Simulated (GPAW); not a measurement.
# Bands by layer and vacuum level of the (001) face of hcp Mg (6-atom slab)

How far below the vacuum do the levels of the (001) face of hcp Mg (6-atom slab) lie, and where along the normal do they sit?

From the literature, measured:
- Work function, clean Mg(0001) work function: 3.84 eV (clean Mg surface, quoted literature value; literature value quoted for comparison; surface orientation of the measured sample not stated explicitly). Quoted in “O adsorption and incipient oxidation of the Mg(0001) surface”, 2003, arxiv:cond-mat/0307038.
- Relaxation, expansion of first interlayer distance relative to bulk spacing: 1.7 % (clean Mg(0001), quoted literature value; literature value quoted for comparison; temperature not stated). Quoted in “O adsorption and incipient oxidation of the Mg(0001) surface”, 2003, arxiv:cond-mat/0307038.

Method: DFT, PBEsol, PAW datasets of GPAW, plane waves, scalar-relativistic, in GPAW 26.7.0.

## Step 1: Starting point

The structure is hexagonal, space group P6_3/mmc (No. 194). Conventional cell: a = 3.209 Å, b = 3.209 Å, c = 5.210 Å, α = 90.00°, β = 90.00°, γ = 120.00°. Mg has 12 Mg at 3.20 to 3.21 Å nearest.

Structure file:

```cif
data_structure
_symmetry_space_group_name_H-M 'P 1'
_symmetry_Int_Tables_number 1
_cell_length_a 3.2093
_cell_length_b 3.2093
_cell_length_c 5.2103
_cell_angle_alpha 90.000
_cell_angle_beta 90.000
_cell_angle_gamma 120.000
_cell_volume 46.47
loop_
_atom_site_label
_atom_site_type_symbol
_atom_site_fract_x
_atom_site_fract_y
_atom_site_fract_z
_atom_site_occupancy
Mg1 Mg 0.66667 0.33333 0.75000 1
Mg2 Mg 0.33333 0.66667 0.25000 1
```

## Step 2: The crystal that the slab is cut from

The crystal itself, as given and without relaxation, is the reference for what the surface changes.

run.py

```python
import json
import numpy as np
from ase import Atoms
from ase.parallel import paropen
from gpaw import GPAW, PW, FermiDirac, Mixer, MixerDif, setup_paths

setup_paths.insert(0, '.')
atoms = Atoms(['Mg', 'Mg'],
              cell=[[3.2093, 0.0, 0.0], [-1.60465, 2.779335, 0.0], [0.0, 0.0, 5.2103]],
              scaled_positions=[[0.666667, 0.333333, 0.75], [0.333333, 0.666667, 0.25]],
              pbc=(True, True, True))
params = dict(mode=PW(420),
              xc='PBEsol',
              kpts={'size': (18, 18, 8), 'gamma': True},
              occupations=FermiDirac(0.05),
              nbands=-12,
              maxiter=200,
              txt='gs.txt')
atoms.calc = calc = GPAW(**params)
atoms.get_potential_energy()
ef = calc.get_fermi_level()
nk, ns = len(calc.get_ibz_k_points()), calc.get_number_of_spins()
out = dict(free=atoms.get_potential_energy(force_consistent=True), ef=ef, nel=calc.get_number_of_electrons(), cell=atoms.cell[:], frac=atoms.get_scaled_positions(wrap=False),
           eig=[[calc.get_eigenvalues(k, s) for k in range(nk)] for s in range(ns)], forces=atoms.get_forces(apply_constraint=False))
out['site_potential'] = calc.get_atomic_electrostatic_potentials()
dense = calc.fixed_density(kpts={'size': (18, 18, 10), 'gamma': True}, txt='dos.txt')
out['eig_dense'] = [[dense.get_eigenvalues(k, s) for k in range(len(dense.get_ibz_k_points()))] for s in range(ns)]
dos = dense.dos(shift_fermi_level=False)
e = ef + np.arange(-30, 12, 0.05)
out['e'], out['dos'] = e - ef, dos.raw_dos(e, width=0.1)
with paropen('out.json', 'w') as f:
    json.dump(out, f, default=lambda a: a.tolist())
```

The run is started by

```console
$ gpaw-setup -f PBEsol Mg > setup.log
$ OMP_NUM_THREADS=1 mpirun -n 8 gpaw python run.py > run.log
```

Numbers of over 12 decimals in the logs are rounded to 6 here.

What it wrote:

```text
__  _  _
 | _ |_)|_||  |
 |__||  | ||/\| - 26.7.0

units:  Angstrom and eV
cores:  8
OpenMP: True

Versions:

Paths:

Git-hashes:

OMP_NUM_THREADS: 1

Environment variables:
  GPAW_CPUPY:          False
  GPAW_DEBUG:          False
  GPAW_MPI_BACKEND:    cgpaw
  GPAW_MPI_OPTIONS:    None
  GPAW_NO_C_EXTENSION: False
  GPAW_NO_GPU_MPI:     False
  GPAW_TRACE:          False
  GPAW_USE_GPUS:       False

Input parameters:
  mode=PW(ecut=420.0),
  kpts=MonkhorstPack(size=(18, 18, 8), gamma=True),
  maxiter=200,
  nbands=-12,
  occupations=Occupations(name='fermi-dirac', width=0.05, fixmagmom=False),
  xc=XC(name='PBEsol')

Diagonalizing LCAO Hamiltonian
Converting LCAO to pw mode

           Mg

        Mg

Atoms  # Å, Bohr magnetons
|   | symbol |         x |        y |        z |    initial magnetic moments |
|---|--------|-----------|----------|----------|-----------------------------|
| 0 |     Mg |  1.604652 | 0.926444 | 3.907725 | ( 0.0000,  0.0000,  0.0000) |
| 1 |     Mg | -0.000002 | 1.852891 | 1.302575 | ( 0.0000,  0.0000,  0.0000) |

Unit cell  # Å
| periodic |         x |        y |        z |  lengths |     angles |
|----------|-----------|----------|----------|----------|------------|
|      yes |  3.209300 | 0.000000 | 0.000000 | 3.209300 |  90.000000 |
|      yes | -1.604650 | 2.779335 | 0.000000 | 3.209300 |  90.000000 |
|      yes |  0.000000 | 0.000000 | 5.210300 | 5.210300 | 120.000003 |

Number of symmetries: 2
Symmetry operations  # r_c * U_cc + t_c -> r_c
|   | kind |            matrix            |
|---|------|------------------------------|
| 0 |  E   |  1, 0, 0,  0, 1, 0,  0, 0, 1 |
| 1 |  i   | -1, 0, 0,  0,-1, 0,  0, 0,-1 |

BZ-sampling:
  Number of BZ points: 2592
  Number of IBZ points: 1300

  Monkhorst-Pack size: [18, 18, 8]
  Monkhorst-Pack shift: [0.027778, 0.027778, 0.0625]

K-points  # in reciprocal-cell coordinates
|      |                                coordinates |     weight |
|------|--------------------------------------------|------------|
|    0 | ( -0.00000000,  -0.00000000,   0.00000000) | 0.00038580 |
|    1 | ( -0.00000000,  -0.00000000,   0.12500000) | 0.00077160 |
|    2 | ( -0.00000000,  -0.00000000,   0.25000000) | 0.00077160 |
|    3 | ( -0.00000000,  -0.00000000,   0.37500000) | 0.00077160 |
|    4 | ( -0.00000000,  -0.00000000,   0.50000000) | 0.00038580 |
|    5 | ( -0.00000000,   0.05555556,  -0.37500000) | 0.00077160 |
|    6 | ( -0.00000000,   0.05555556,  -0.25000000) | 0.00077160 |
|    7 | ( -0.00000000,   0.05555556,  -0.12500000) | 0.00077160 |
|    8 | ( -0.00000000,   0.05555556,   0.00000000) | 0.00077160 |
|    9 | ( -0.00000000,   0.05555556,   0.12500000) | 0.00077160 |
|  ... |                                            |            |
| 1299 | (  0.50000000,   0.50000000,   0.50000000) | 0.00038580 |

Plane wave coefficients: 941
Cutoff: 420.0 eV

Spin-components: 1 (collinear spins)
Bands:           22
Projectors:      10
Spin-degeneracy: 2
Datatype:        complex128

  Storage: CPU
  Wave functions: 430_601_600 bytes (53_825_200 per core)
  Projectors: 313_164_800 bytes (39_145_600 per core)

Parallelization:
  kpt:    8
  domain: 1
  band:   1

Density:
  Valence electrons: 20.0
  Components: 1
  Grid points: [16 16 25]
  Charge: 0.0  # |e|

Potential:
  Grid points: [16 16 25]

species:
  Mg:
    name:    Magnesium
    Z:       12.0
    valence: 10
    core:    2
    charge:  0.0  # [|e|]
    compensation charges:
      type: gauss
      rc: 0.33  # [Å]
      lmax: 2
    cutoffs:
      filter: 1.86  # [Å]
      core: 0.54  # [Å]
    projectors
    | kind |    occ | energy [eV] | rcut [Å] |
    |------|--------|-------------|----------|
    |   2s |  2.000 |     -79.588 |    1.090 |
    |   3s |  2.000 |      -4.679 |    1.090 |
    |   2p |  6.000 |     -46.550 |    1.085 |
    |   3p |  0.000 |      -1.306 |    1.085 |
    |    d |        |       0.000 |    1.037 |

    Using partial waves for Mg as LCAO basis

Reference energy: -10875.370663  # eV

eigensolver:
  PPCG
  Converge bands: occupied
  niter=2

density mixing:
  MSR1-Mixer
  Pratt-step length: 0.05
  Maximum mixing coefficient: 0.75
  Old densities: 10
  SVD Regularization: 0.005
  Good broyden scale: 1.0
  Trust region scale: 1.0
  Backstep threshold: 4.0
  History deletion threshold: 6.0
  Fourier metric: weight=20.0, sigma=0.015

occupation numbers:
  Fermi-Dirac:
    width: 0.0500  # eV

poisson solver:
  ecut: 3360.0  # eV

xc functional:
  name: PBEsol with 2 nearest neighbor stencil

Initialization done in: 2.435 s

convergence criteria:
- Maximum [total energy] change in last 3 cyles: 0.0005 eV / valence electron
- Maximum integral of absolute [dens]ity change: 0.0001 electrons / valence electron
- Maximum integral of absolute [eigenst]ate change: 4e-08 eV^2 / valence electron
maximum number of iterations: 200

SCF iterations
|iter     |     time |      energy | eigst |  dens |
|---------|----------|-------------|-------|-------|
|iter:   1|       0s |   -3.616317 | -0.30 |       |
|iter:   2|       4s |   -3.614307 | -2.91 | -1.57 |
|iter:   3|       7s |   -3.598464 | -2.87 | -1.59 |
|iter:   4|      11s |   -3.598682 | -3.99 | -2.11 |
|iter:   5|      15s |   -3.598675c| -5.75 | -3.15 |
|iter:   6|      19s |   -3.598677c| -7.16 | -4.04c|
|iter:   7|      23s |   -3.598677c| -7.69c| -4.48c|

Converged in 7 steps
SCF loop duration: 26.100 s (3.729 s/step)
Energy contributions relative to reference atoms: (reference = -10875.370663)

Energy contributions:
  Kinetic:          -2.998536
  Coulomb:           5.357506
  Zero:             -0.079745
  External:          0.000000
  Xc:               -5.874171
  Entropy:          -0.007462
  Spinorbit:         0.000000
  ----------------------------
  Free energy:      -3.602408
  Extrapolated:     -3.598677

dipole moment: (0.000000, 0.000000, 0.000000)  # |e|*Ang

Fermi level: 3.446
Eigenvalues  # (at kpt = [-0.000, -0.000, 0.000])
| band index |      eig [eV] | occ [0-2] |
|------------|---------------|-----------|
|          0 |       -72.377 |     2.000 |
|        ... |               |           |
|          3 |       -39.332 |     2.000 |
|          4 |       -39.332 |     2.000 |
|          5 |       -39.329 |     2.000 |
|          6 |       -39.327 |     2.000 |
|          7 |       -39.327 |     2.000 |
|          8 |        -3.431 |     2.000 |
|          9 |         1.780 |     2.000 |
|         10 |         2.204 |     2.000 |
|         11 |        14.305 |     0.000 |
|         12 |        14.305 |     0.000 |
|         13 |        14.400 |     0.000 |
|         14 |        14.400 |     0.000 |
|         15 |        15.196 |     0.000 |
|         16 |        16.795 |     0.000 |
|         17 |        17.847 |     0.000 |
|         18 |        17.914 |     0.000 |
|        ... |               |           |
|         21 |        18.765 |     0.000 |

No gap
No difference between direct/indirect transitions

Forces  # eV/Ang
|        x |        y |        z |
|----------|----------|----------|
| -0.00001 |  0.00001 | -0.00030 |  # Mg   0
|  0.00001 | -0.00001 |  0.00030 |  # Mg   1

Force computation time: 0.216  # s
```

It took 52 s on 8 MPI ranks of Intel Xeon at 2.60GHz (Ice Lake), shared host; 6.9 min of CPU time.

This step gave:

| Item | Value |
| --- | --- |
| free energy | -3.602 eV |
| Fermi energy | 3.446 eV |
| DOS at the Fermi level | 0.872 states/eV/cell |

The DOS has structure finer than the step of the table below, so its rows give means over 0.5 eV, whole bins alone (the curve runs from -8 to 7.9 eV). Peaks (eV: height): 0.50: 1.36, 3.40: 1.27, 3.90: 1.41, 5.50: 1.49, 6.00: 1.53, 6.70: 1.48, 7.30: 1.96.

Table of DOS by E, zero at the Fermi level; means over each step:

| E (eV) | DOS (states/eV/cell) |
| --- | --- |
| -7.5 | 0 |
| -7.0 | 0.0234 |
| -6.5 | 0.188 |
| -6.0 | 0.294 |
| -5.5 | 0.372 |
| -5.0 | 0.442 |
| -4.5 | 0.509 |
| -4.0 | 0.572 |
| -3.5 | 0.570 |
| -3.0 | 0.663 |
| -2.5 | 0.709 |
| -2.0 | 0.767 |
| -1.5 | 0.819 |
| -1.0 | 0.835 |
| -0.5 | 0.804 |
| 0.0 | 0.837 |
| 0.5 | 0.975 |
| 1.0 | 0.935 |
| 1.5 | 0.933 |
| 2.0 | 1.03 |
| 2.5 | 1.02 |
| 3.0 | 1.10 |
| 3.5 | 1.08 |
| 4.0 | 1.20 |
| 4.5 | 1.07 |
| 5.0 | 1.08 |
| 5.5 | 1.25 |
| 6.0 | 1.18 |
| 6.5 | 1.28 |
| 7.0 | 1.27 |
| 7.5 | 1.27 |

[end of part 1 of 3]

[Logs are printed without paths, hosts, clocks, repeated set-up lines and the standing remarks that a program may print on its own settings, such as how far it seeks lower states.]

[Hosts, paths, dates, database ids (printed as entryN), source tags and the programs' standing remarks are cut or masked in the printed files.]

[Maps of the electrostatic potential energy from the unnamed code leave out the sawtooth potential of an applied field or a dipole correction, so their vacuum need not be flat; work functions include it.]
